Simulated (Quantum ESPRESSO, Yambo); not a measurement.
# CaS (Oldhamite): G0W0 on several meshes in Yambo, part 2 of 2

Aim: the GW shift of CaS (Oldhamite) against the k mesh.

Quantum ESPRESSO 7.5 and Yambo 5.3.0; PBE and many-body steps on it, plane waves. Known limits of the many-body steps: not at the basis limit; coarse k mesh.

So far. Step 4 (4×4×4): The gap on the mesh goes from 2.35 eV to 4.30 eV, a correction of +1.94 eV. Step 5 (Empty states on the mesh, 2×2×2 mesh, 229 bands): On this mesh the gap is 2.353 eV.

The database entry behind the starting cell differs from later determinations by our own check (0.1 to 0.3 % short, probably kX units), so it need not match the best structure at ambient conditions.

## (6) Conversion and set-up

This step: Yambo 5.3.0; conversion and set-up on PBE, plane waves, norm-conserving pseudopotentials.

The run is started by

```
(cd o/x.save; p2y > p2y.log; mv SAVE ../..); yambo > setup.log
```

The program printed:

```text
 Yambo, version 5.3.0

 [02] CORE Variables Setup
 =========================

  [02.01] Unit cells
  ==================

  Cell kind             :  FCC
  Atoms in the cell     :  Ca  S
  number of Ca atoms    :  1
  number of S  atoms    :  1

  List of atomic masses
  Mass of Ca    :  40.07800
  Mass of S     :  32.06000

  List of atomic coordinates    : [cc]
  Ca1       :  0.000000  0.000000  0.000000  order 1
  S1       :  5.372491  5.372491  5.372491  order 2

  Alat factors          :  5.372491  5.372491  5.372491 [a.u.]
  Direct lattice volume :  310.1396 [a.u.]
[...]
0.000000  0.000000  0.000000  0.000000  0.000000  0.000000  0.000000  0.000000

 [03] Transferred momenta grid and indexing
 ==========================================

 IBZ Q-points                                      :  3
 BZ  Q-points                                      :   8

 K/Q-points units:
 rlu = crystal or reduced units; cc = cartesian coordinates; iku = interal k-units

 Q [1]          [rlu]:  0.000000  0.000000  0.000000
 Q [2]          [rlu]:  0.86360E-17  0.86360E-17 -0.50000
 Q [3]          [rlu]: -0.11187E-15 -0.50000     -0.50000

  [03.01] X indexes
  =================

   [03.01.01] Sigma indexes
   ========================

 [06] Game Over & Game summary
```

## (7) 2×2×2

This step: G0W0 on PBE, plane waves, norm-conserving pseudopotentials.

The input, gw11.in:

```
HF_and_locXC
gw0
dyson
ppa
em1d
rim_cut
RandQpts= 1000000
RandGvec= 1 RL
EXXRLvcs= 56 Ry
VXCRLvcs= 224 Ry
Chimod= "HARTREE"
% BndsRnXp
 1 | 229 |
%
NGsBlkXp= 17 Ry
% LongDrXp
 1 | 1 | 1 |
%
% GbndRnge
 1 | 229 |
%
DysSolver= "n"
ExtendOut
PPAPntXp= 27.21138 eV
% QPkrange
 1 | 1 | 7 | 10 |
 3 | 3 | 7 | 10 |
%
```

The run is started by

```
OMP_NUM_THREADS=1 mpirun -n 4 yambo -F gw11.in -J gw11 -C gw11 > gw11.log
```

The program printed:

```text
 Yambo, version 5.3.0

 [02] CORE Variables Setup
 =========================

  [... cell, symmetries and grids as in the set-up ...]

  [02.05] Energies & Occupations
  ==============================

  [X] === General ===
  [X] Electronic Temperature                        :  0.000000  0.000000 [eV K]
  [X] Bosonic    Temperature                        :  0.000000  0.000000 [eV K]
  [X] Finite Temperature mode                       : no
  [X] El. density                                   :  0.34814E+24 [cm-3]
  [X] Fermi Level                                   :  6.089354 [eV]

  [X] === Gaps and Widths ===
  [X] Conduction Band Min                           :  2.353334 [eV]
  [X] Valence Band Max                              :  0.000000 [eV]
  [X] Filled Bands                                  :   8
  [X] Empty Bands                                   :    9  229
  [X] Direct Gap                                    :  3.162367 [eV]
  [X] Direct Gap localized at k                     :  3
  [X] Indirect Gap                                  :  2.353334 [eV]
  [X] Indirect Gap between kpts                     :  1  3
  [X] Last valence band width                       :  1.160147 [eV]
  [X] 1st conduction band width                     :  2.871780 [eV]

 [03] Transferred momenta grid and indexing
 ==========================================

 IBZ Q-points                                      :  3
 BZ  Q-points                                      :   8

 K/Q-points units:
 rlu = crystal or reduced units; cc = cartesian coordinates; iku = interal k-units

 Q [1]          [rlu]:  0.000000  0.000000  0.000000
 Q [2]          [rlu]:  0.86360E-17  0.86360E-17 -0.50000
 Q [3]          [rlu]: -0.11187E-15 -0.50000     -0.50000

 [04] Coloumb potential Random Integration (RIM)
[...]
[Hartree-Fock] El. density                        :  0.34814E+24 [cm-3]
  [Hartree-Fock] Fermi Level                        :  6.089354 [eV]

  [Hartree-Fock] === Gaps and Widths ===
  [Hartree-Fock] Conduction Band Min                :  5.225113 [eV]
  [Hartree-Fock] Valence Band Max                   : -1.160147 [eV]
  [Hartree-Fock] Filled Bands                       :   8
  [Hartree-Fock] Empty Bands                        :    9  229
  [Hartree-Fock] Direct Gap                         :  6.385260 [eV]
  [Hartree-Fock] Direct Gap localized at k          :  2
  [Hartree-Fock] Indirect Gap                       :  6.385260 [eV]
  [Hartree-Fock] Indirect Gap between kpts          :  2  2
  [Hartree-Fock] Last valence band width            :  2.969755 [eV]
  [Hartree-Fock] 1st conduction band width          :  5.108555 [eV]

 [08] Dyson equation: Newton solver
 ==================================

  [08.01] G0W0 (W PPA)
  ====================

  [  GW  ] Bands range     :    1  229
  [GW/PPA] G damping       :  0.100000 [eV]

  QP @ state[ 1 ] K range:  1  1
  QP @ state[ 1 ] b range:   7  10
  QP @ state[ 2 ] K range:  3  3
  QP @ state[ 2 ] b range:   7  10

   Sc/G bands                                       :    1  229
   Sc/G damping                                     :  0.100000 ev
   Sc bands terminator                              : no
   Sx RL components                                 :  2229

   QP @ state[ 1 ] K range                          :  1  1
   QP @ state[ 1 ] b range                          :   7  10
   QP @ state[ 2 ] K range                          :  3  3
   QP @ state[ 2 ] b range                          :   7  10
   GF energies kind                                 : Perdew, Burke & Ernzerhof(X)+Perdew, Burke & Ernzerhof(C)
   GF WF`s kind                                     : Perdew, Burke & Ernzerhof(X)+Perdew, Burke & Ernzerhof(C)
   Xs energies kind                                 : Perdew, Burke & Ernzerhof(X)+Perdew, Burke & Ernzerhof(C)
   Xs WF`s kind                                     : Perdew, Burke & Ernzerhof(X)+Perdew, Burke & Ernzerhof(C)

 [11] Game Over & Game summary
```

This step gave:

```
G0W0 gap on the points computed              : 4.074 eV
starting gap on the mesh                     : 2.353 eV
k of the valence top                         : 0, 0, 0
k of the conduction bottom                   : 0, -0.5, -0.5
least direct G0W0 gap on the computed points : 4.949 eV
Z at the valence top                         : 0.7880
Z at the conduction bottom                   : 0.8207
```

Against G0W0 in Yambo (4×4×4 mesh, 229 bands, screening to 231.3 eV, Godby-Needs plasmon pole), the gap moves by −0.222 eV.

## (8) The runs together

```
  run   mesh  bands  screening cutoff (eV)  DFT gap (eV)  gap on the mesh (eV)  direct (eV)
4×4×4  4×4×4    229                  231.3         2.353                 4.296        5.188
2×2×2  2×2×2    229                  231.3         2.353                 4.074        4.949
```

## (9) Outcome

| Item | Value |
| --- | --- |
| 4×4×4 | 4.296 eV |
| 2×2×2 | 4.074 eV |
| known limits | not at the basis limit; coarse k mesh |

In words: 2×2×2: −0.222 eV against 4×4×4. Bands and cutoff are finite, so the gap is not at the basis limit. The miss can reach some tenths of an eV and take either sign; the mesh is an error of its own. In the G0W0 runs levels were corrected at 2 k points alone, so a gap called «on the mesh» is the least over those, and an edge elsewhere would be missed. The 4×4×4 mesh is coarse for this cell, which bears on the long-range parts of exchange and screening. Mesh or cutoff lie under what a gap needs, so these runs test behaviour and cost; their gaps are not to be quoted.

[Paths, hosts, dates, memory and timing lines, banners, echoed tables and standing remarks are left out of the program output.]

[Logs are printed without paths, hosts, clocks, repeated set-up lines and the standing remarks that a program may print on its own settings, such as how far it seeks lower states.]

[Runs of the session that timed out or met a known fault of the program may be left out.]

[Hosts, paths, dates, database ids (printed as entryN), source tags and the programs' standing remarks are cut or masked in the printed files.]
